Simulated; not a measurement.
**The substitutional impurity Zr_Ga in Ga2O3 (C2/m) at charge −1**

Aim: the structure, spin and electronic states of Zr_Ga in Ga2O3 (C2/m) with charge −1. The model is a cell of 120 host atoms with 1 Ga taken out and 1 Zr put in.

Program: an electronic-structure code. Level of theory: plane-wave PAW DFT, r2SCAN; relaxation and single points of a defect supercell at fixed charge in a uniform background. Results are calculated unless marked as measured.

**1. Starting point**

The cell holds 120 atoms: 47 Ga, 72 O and 1 Zr. Its edges and angles: a = 12.253 Å, b = 9.117 Å, c = 11.616 Å, α = 90.0°, β = 103.8°, γ = 90.0°. It derives from Ga2O3 (space group C2/m). Nearest the centre at fractional (0.591, 0.500, 0.397): Zr48 at 0.00 Å, O78 at 1.83 Å, O90 at 1.84 Å, O50 at 1.84 Å, O56 at 1.87 Å, Ga88 at 3.04 Å, Ga8 at 3.04 Å, Ga42 at 3.28 Å. The cell carries charge −1.

Known beforehand: the electronic dielectric constant, (4.07, 4.18, 4.18), and the static one, principal values (10.78, 10.83, 13.86), computed on the host (DFPT, PBEsol, on the r2SCAN cell), and a cell off the functional's own equilibrium shifts the ionic part.

The cell's shortest repeat is 9.1 Å.

**2. Geometry, r2SCAN**

Random displacements of about 0.05 Å break the site symmetry at the start, so that the relaxation can reach a distorted minimum if there is one. Forces are taken at one point at (¼, ¼, ¼). The cell holds 1 electron more than the neutral one, with a uniform background that keeps it neutral on the whole.

Contents of qm1.relax/input.yaml:

```yaml
crystal:
  lattice:
    - [12.25319083, 0.0, -0.00523009]
    - [0.0, 9.11688287, 0.0]
    - [-2.76692459, 0.0, 11.28190484]
  atoms:
    - { symbol: Ga, position: [0.34129147, 0.0, 0.34277278] }
    - { symbol: Ga, position: [0.84129147, 0.16666667, 0.34277278] }
[... 2 atom lines left out ...]
    - { symbol: Ga, position: [0.4094761, 0.16666667, 0.10259635] }
[... 2 atom lines left out ...]
    - { symbol: Ga, position: [0.5905239, 0.16666667, 0.39740365] }
[... 1 atom line left out ...]
    - { symbol: O, position: [0.503746, 0.0, 0.37190185] }
[... 2 atom lines left out ...]
    - { symbol: O, position: [0.32666853, 0.16666667, 0.21823812] }
[... 2 atom lines left out ...]
    - { symbol: O, position: [0.67333147, 0.16666667, 0.28176188] }
[... 2 atom lines left out ...]
    - { symbol: O, position: [0.33580996, 0.16666667, 0.44544077] }
[... 18 atom lines left out ...]
    - { symbol: O, position: [0.66419004, 0.16666667, 0.55455923] }
[... 2 atom lines left out ...]
    - { symbol: Ga, position: [0.34129147, 0.33333333, 0.34277278] }
    - { symbol: Ga, position: [0.84129147, 0.5, 0.34277278] }
[... 1 atom line left out ...]
    - { symbol: Ga, position: [0.65870853, 0.33333333, 0.15722722] }
    - { symbol: Ga, position: [0.4094761, 0.5, 0.10259635] }
[... 2 atom lines left out ...]
    - { symbol: Zr, position: [0.5905239, 0.5, 0.39740365] }
[... 1 atom line left out ...]
    - { symbol: O, position: [0.503746, 0.33333333, 0.37190185] }
    - { symbol: O, position: [0.496254, 0.33333333, 0.12809815] }
[... 1 atom line left out ...]
    - { symbol: O, position: [0.32666853, 0.5, 0.21823812] }
    - { symbol: O, position: [0.82666853, 0.33333333, 0.21823812] }
[... 1 atom line left out ...]
    - { symbol: O, position: [0.67333147, 0.5, 0.28176188] }
[... 1 atom line left out ...]
    - { symbol: O, position: [0.66419004, 0.5, 0.05455923] }
    - { symbol: O, position: [0.33580996, 0.5, 0.44544077] }
    - { symbol: O, position: [0.83580996, 0.33333333, 0.44544077] }
[... 3 atom lines left out ...]
    - { symbol: Ga, position: [0.65870853, 0.33333333, 0.65722722] }
    - { symbol: Ga, position: [0.4094761, 0.5, 0.60259635] }
    - { symbol: Ga, position: [0.9094761, 0.33333333, 0.60259635] }
[... 4 atom lines left out ...]
    - { symbol: O, position: [0.496254, 0.33333333, 0.62809815] }
[... 2 atom lines left out ...]
    - { symbol: O, position: [0.82666853, 0.33333333, 0.71823812] }
[... 1 atom line left out ...]
    - { symbol: O, position: [0.67333147, 0.5, 0.78176188] }
[... 1 atom line left out ...]
    - { symbol: O, position: [0.66419004, 0.5, 0.55455923] }
[... 2 atom lines left out ...]
    - { symbol: Ga, position: [0.34129147, 0.66666667, 0.34277278] }
    - { symbol: Ga, position: [0.84129147, 0.83333333, 0.34277278] }
[... 1 atom line left out ...]
    - { symbol: Ga, position: [0.65870853, 0.66666667, 0.15722722] }
    - { symbol: Ga, position: [0.4094761, 0.83333333, 0.10259635] }
[... 2 atom lines left out ...]
    - { symbol: Ga, position: [0.5905239, 0.83333333, 0.39740365] }
[... 1 atom line left out ...]
    - { symbol: O, position: [0.503746, 0.66666667, 0.37190185] }
    - { symbol: O, position: [0.496254, 0.66666667, 0.12809815] }
[... 1 atom line left out ...]
    - { symbol: O, position: [0.32666853, 0.83333333, 0.21823812] }
    - { symbol: O, position: [0.82666853, 0.66666667, 0.21823812] }
[... 1 atom line left out ...]
    - { symbol: O, position: [0.67333147, 0.83333333, 0.28176188] }
[... 2 atom lines left out ...]
    - { symbol: O, position: [0.33580996, 0.83333333, 0.44544077] }
    - { symbol: O, position: [0.83580996, 0.66666667, 0.44544077] }
[... 3 atom lines left out ...]
    - { symbol: Ga, position: [0.65870853, 0.66666667, 0.65722722] }
[... 1 atom line left out ...]
    - { symbol: Ga, position: [0.9094761, 0.66666667, 0.60259635] }
[... 4 atom lines left out ...]
    - { symbol: O, position: [0.496254, 0.66666667, 0.62809815] }
[... 2 atom lines left out ...]
    - { symbol: O, position: [0.82666853, 0.66666667, 0.71823812] }
[... 3 atom lines left out ...]
    - { symbol: O, position: [0.66419004, 0.83333333, 0.55455923] }
[... 1 atom line left out ...]
    - { symbol: O, position: [0.83580996, 0.66666667, 0.94544077] }
  host:
    repeats: [1, 3, 2]
    atoms:
      - { symbol: Ga, position: [0.34129147, 0.0, 0.68554557] }
      - { symbol: Ga, position: [0.84129147, 0.5, 0.68554557] }
      # ... 18 more atoms of the perfect host
total_charge: -1
basis:
  ecutwfc: 500
  xc_grid: 2
hamiltonian:
  xc: r2scan
  pseudopotentials: { kind: paw, paw: { folder: soft_1 } }
kpoints:
  mp_grid: { grid: [1, 1, 1], shift: [0.25, 0.25, 0.25] }
scf:
  occupations: { method: fixed }
  max_iter: 100
output:
  forces: true
  charged_corrections:
    epsilon: [4.07, 4.18, 4.18]
    static_epsilon: [[11.02, 0.0, -0.83], [0.0, 10.83, 0.0], [-0.83, 0.0, 13.62]]
    defect_position: [0.590524, 0.5, 0.397404]
relax:
  f_tol: 0.02
  max_steps: 80
  random_displacement: { amplitude: 0.05, seed: 9946 }
checkpoint:
  write: "../qm1.relax.run"
  compress: false
  write_wavefunctions: true
  write_every: 100000
```

Command:

```bash
$ dft run input.yaml --threads 32 --pin off --max-ram 56524MiB --backend cuda --events-out ev --progress --plain --runs-dir out --max-vram 78GiB
```

Numbers of over 12 decimals in the logs are rounded to 6 here.

What it wrote:

```text
[... repeated set-up lines and file paths are left out, and long positions are rounded to six places ...]
Engine: dft, aarch64-unknown-linux-gnu
Pseudopotentials: kind: paw
Pseudopotential: Ga, paw, valence charge 13, recommended cutoff 500 eV (meta_gga), soft_1/Ga.paw
Pseudopotential: O, paw, valence charge 6, recommended cutoff 500 eV (meta_gga), soft_1/O.paw
Pseudopotential: Zr, paw, valence charge 12, recommended cutoff 500 eV (meta_gga), soft_1/Zr.paw
Functional definition: r2SCAN
  parameter k0 = 0.174
  parameter k1 = 0.065
  parameter a1 = 4.9479
  exchange = r2scan_x(k0 = k0, k1 = k1, a1 = a1)
  correlation = r2scan_c
[...]
Crystal: 120 atoms, lattice volume = 1260.180 Å³
Basis set: ecut = 500 eV, 32007 PW (Γ), exchange–correlation on 180×144×180 points (8 copies of the dense FFT grid, shifted against one another)
Bands: 648, of which v1, the nominal top of the filled ones, is band 528 counted from 1 (527 counted from 0)
Symmetry: 1 space group operations
k-points: 1
Non-local potential: Ga, projectors of the file, l = 0: 2, l = 1: 2, l = 2: 3, l = 3: 1
Non-local potential: O, projectors of the file, l = 0: 2, l = 1: 2, l = 2: 1
Non-local potential: Zr, projectors of the file, l = 0: 3, l = 1: 2, l = 2: 2, l = 3: 1
PAW form: soft (Blöchl's): semilocal exchange-correlation on the pseudo side does not see the compensation charge
PAW frozen core: Ga, regenerated for the run's functional (the file was generated under x = pbe(κ = 0.804, μ = 0.219515), c = pbe(β = 0.066725))
PAW frozen core: O, regenerated for the run's functional (the file was generated under x = pbe(κ = 0.804, μ = 0.219515), c = pbe(β = 0.066725))
PAW frozen core: Zr, regenerated for the run's functional (the file was generated under x = pbe(κ = 0.804, μ = 0.219515), c = pbe(β = 0.066725))
PAW one-centre angular grid: Ga, 590 points (default); XC on 160 Gauss nodes
PAW one-centre angular grid: O, 302 points (default); XC on 160 Gauss nodes
PAW one-centre angular grid: Zr, 590 points (default); XC on 160 Gauss nodes
Initial density: superposition of atomic densities (chi_scale 0.1, normalization cell, long waves kept (reshape's long-wave potential 0.25 eV rms))
Initial wavefunctions: pseudopotential atomic-orbital guess
[...]
Functional: x = r2scan, c = r2scan; τ floored in thin density (d = 2e-4 eV/Å³)
SCF iter   1: F=—  HF=-223346.721776 eV  |F-HF|=—  |Δ(HF+E_count)|=         —  Δρ=1.27e-1  dr2=1.06e2  dr2_τ=8.40e0  ethr=3.10e-3  ⟨swp⟩=4.0  Hψ=1852  notcnv=0  defer=117
preconditioner: auto → Resta (q_TF=auto, 2.649 Å⁻¹)  ε∞=4.0  [insulator: Δε(μ)=0.140 eV  Ē_g=19.713 eV  n_scr=386 (ndim 8)  ℏωp=34.0 eV  f_vac=0.000  ε∞_Penn≈4.0]
SCF iter   2: F=—  HF=-223327.993770 eV  |F-HF|=—  |Δ(HF+E_count)|=    1.87e1  Δρ=5.86e-2  dr2=2.06e1  dr2_τ=9.10e-1  ethr=3.10e-3  ⟨swp⟩=2.0  Hψ=1236  notcnv=0  defer=118
[...]
SCF iter  10: F=-223324.682096 eV  HF=-223324.682096 eV  |F-HF|=5.72e-8  |Δ(HF+E_count)|=   2.57e-6  Δρ=7.93e-6  dr2=5.42e-7  dr2_τ=5.33e-8  ethr=9.47e-10  ⟨swp⟩=4.0  Hψ=1714  notcnv=0
SCF 1 converged in 10 iterations: F = -223324.682096 eV  dr2 = 5.42e-7
  greatest PAW one-centre occupation: 1.007 electrons in one spin orbital (limit 2), on the Zr atom at site 47 (counted from 0), in its partial waves of l = 0
relax step   1: F+E_penalty+E_count = -223324.68209613 eV  Δ(F+E_penalty+E_count) = +0.000e0 eV  max|allowed force component| = 5.496e0 eV/Å  Δτ_max = 0.0000 Å  (10 SCF iters, dr2 threshold 1.00e-5 eV, accepted)
[... the SCF cycles and remarks between the steps are left out from here to the last step ...]
relax step   2: F+E_penalty+E_count = -223327.87980916 eV  Δ(F+E_penalty+E_count) = -3.198e0 eV  max|allowed force component| = 1.209e0 eV/Å  Δτ_max = 0.1232 Å  (6 SCF iters, dr2 threshold 1.00e-4 eV, accepted)
relax step   3: F+E_penalty+E_count = -223328.63223529 eV  Δ(F+E_penalty+E_count) = -7.524e-1 eV  max|allowed force component| = 1.106e0 eV/Å  Δτ_max = 0.2000 Å  (7 SCF iters, dr2 threshold 9.13e-5 eV, accepted)
relax step   4: F+E_penalty+E_count = -223328.85646149 eV  Δ(F+E_penalty+E_count) = -2.242e-1 eV  max|allowed force component| = 3.125e-1 eV/Å  Δτ_max = 0.1886 Å  (6 SCF iters, dr2 threshold 7.64e-5 eV, accepted)
relax step   5: F+E_penalty+E_count = -223328.88957215 eV  Δ(F+E_penalty+E_count) = -3.311e-2 eV  max|allowed force component| = 7.161e-2 eV/Å  Δτ_max = 0.0286 Å  (7 SCF iters, dr2 threshold 7.80e-6 eV, accepted)
relax step   6: F+E_penalty+E_count = -223328.89517036 eV  Δ(F+E_penalty+E_count) = -5.598e-3 eV  max|allowed force component| = 4.047e-2 eV/Å  Δτ_max = 0.0101 Å  (8 SCF iters, accepted)
relax step   7: F+E_penalty+E_count = -223328.89813727 eV  Δ(F+E_penalty+E_count) = -2.967e-3 eV  max|allowed force component| = 5.164e-2 eV/Å  Δτ_max = 0.0368 Å  (8 SCF iters, accepted)
relax step   8: F+E_penalty+E_count = -223328.89893403 eV  Δ(F+E_penalty+E_count) = -7.968e-4 eV  max|allowed force component| = 2.434e-2 eV/Å  Δτ_max = 0.0077 Å  (6 SCF iters, dr2 threshold 8.52e-7 eV, accepted)
[...]
relax step   9: F+E_penalty+E_count = -223328.89900062 eV  Δ(F+E_penalty+E_count) = -6.659e-5 eV  max|allowed force component| = 6.919e-3 eV/Å  Δτ_max = 0.0054 Å  (6 SCF iters, accepted)
[...]
SCF converged after 2 iterations
[...]
- { symbol: Ga, position: [0.157408, 0.500371, 0.657039] }
    - { symbol: Ga, position: [0.660301, 0.330486, 0.665789] }
    - { symbol: Ga, position: [0.408813, 0.500417, 0.604831] }
    - { symbol: Ga, position: [0.907114, 0.333864, 0.601401] }
    - { symbol: Ga, position: [0.091312, 0.333907, 0.897529] }
    - { symbol: Ga, position: [0.588207, 0.500552, 0.896491] }
    - { symbol: O, position: [0.004336, 0.500560, 0.872454] }
    - { symbol: O, position: [0.502386, 0.333475, 0.871554] }
    - { symbol: O, position: [0.497531, 0.334126, 0.627161] }
    - { symbol: O, position: [0.994576, 0.500365, 0.625936] }
    - { symbol: O, position: [0.326088, 0.500424, 0.718859] }
    - { symbol: O, position: [0.827452, 0.332999, 0.720311] }
    - { symbol: O, position: [0.172374, 0.333808, 0.780601] }
    - { symbol: O, position: [0.673621, 0.500475, 0.784397] }
    - { symbol: O, position: [0.165293, 0.334250, 0.554496] }
    - { symbol: O, position: [0.670303, 0.500386, 0.564780] }
    - { symbol: O, position: [0.334156, 0.500645, 0.944264] }
    - { symbol: O, position: [0.836318, 0.333449, 0.945969] }
    - { symbol: Ga, position: [0.336783, 0.670153, 0.341994] }
    - { symbol: Ga, position: [0.840259, 0.833905, 0.342609] }
    - { symbol: Ga, position: [0.158881, 0.834385, 0.155985] }
    - { symbol: Ga, position: [0.660384, 0.668261, 0.151495] }
    - { symbol: Ga, position: [0.409601, 0.833238, 0.103035] }
    - { symbol: Ga, position: [0.911281, 0.667498, 0.102326] }
    - { symbol: Ga, position: [0.090631, 0.668237, 0.398019] }
    - { symbol: Ga, position: [0.594625, 0.841534, 0.399247] }
    - { symbol: O, position: [0.002095, 0.833525, 0.372818] }
    - { symbol: O, position: [0.502261, 0.677766, 0.372016] }
    - { symbol: O, position: [0.497592, 0.665926, 0.129189] }
    - { symbol: O, position: [0.997379, 0.834344, 0.128459] }
    - { symbol: O, position: [0.326308, 0.833579, 0.218824] }
    - { symbol: O, position: [0.827889, 0.668101, 0.217503] }
    - { symbol: O, position: [0.172430, 0.666447, 0.281558] }
    - { symbol: O, position: [0.673023, 0.833438, 0.280545] }
    - { symbol: O, position: [0.165351, 0.666895, 0.054789] }
    - { symbol: O, position: [0.664973, 0.835123, 0.053121] }
    - { symbol: O, position: [0.333704, 0.834161, 0.446300] }
    - { symbol: O, position: [0.829397, 0.664287, 0.443822] }
    - { symbol: Ga, position: [0.339727, 0.667991, 0.842189] }
    - { symbol: Ga, position: [0.843107, 0.834511, 0.844423] }
    - { symbol: Ga, position: [0.158135, 0.833609, 0.656427] }
    - { symbol: Ga, position: [0.660258, 0.670354, 0.665761] }
    - { symbol: Ga, position: [0.409392, 0.833742, 0.603095] }
    - { symbol: Ga, position: [0.907094, 0.666935, 0.601449] }
    - { symbol: Ga, position: [0.091299, 0.667175, 0.897501] }
    - { symbol: Ga, position: [0.588878, 0.834565, 0.896969] }
    - { symbol: O, position: [0.004616, 0.834015, 0.872486] }
    - { symbol: O, position: [0.502405, 0.667712, 0.871542] }
    - { symbol: O, position: [0.497500, 0.666640, 0.627232] }
    - { symbol: O, position: [0.995055, 0.832849, 0.626017] }
    - { symbol: O, position: [0.326484, 0.833622, 0.718487] }
    - { symbol: O, position: [0.827423, 0.667699, 0.720355] }
    - { symbol: O, position: [0.172383, 0.667312, 0.780575] }
    - { symbol: O, position: [0.673483, 0.834770, 0.783143] }
    - { symbol: O, position: [0.165311, 0.666400, 0.554455] }
    - { symbol: O, position: [0.665916, 0.832681, 0.556455] }
    - { symbol: O, position: [0.335166, 0.833678, 0.945921] }
    - { symbol: O, position: [0.836230, 0.667702, 0.946006] }
```

It took 14 s on 1 × NVIDIA GB200 with 32 threads of Arm Neoverse V2, shared host; peak memory 2.7 GiB.

(Continued in part 2 of 2.)

[Logs are printed without paths, hosts, clocks, repeated set-up lines and the standing remarks that a program may print on its own settings, such as how far it seeks lower states.]

[Hosts, paths, dates, database ids (printed as entryN), source tags and the programs' standing remarks are cut or masked in the printed files.]

[A defect's name tells the site on which it was built; relaxed atoms can leave that site.]

[For some hosts the program warned that the k-mesh of the response run may be too coarse for force constants and the static dielectric constant; such warnings are not shown here.]
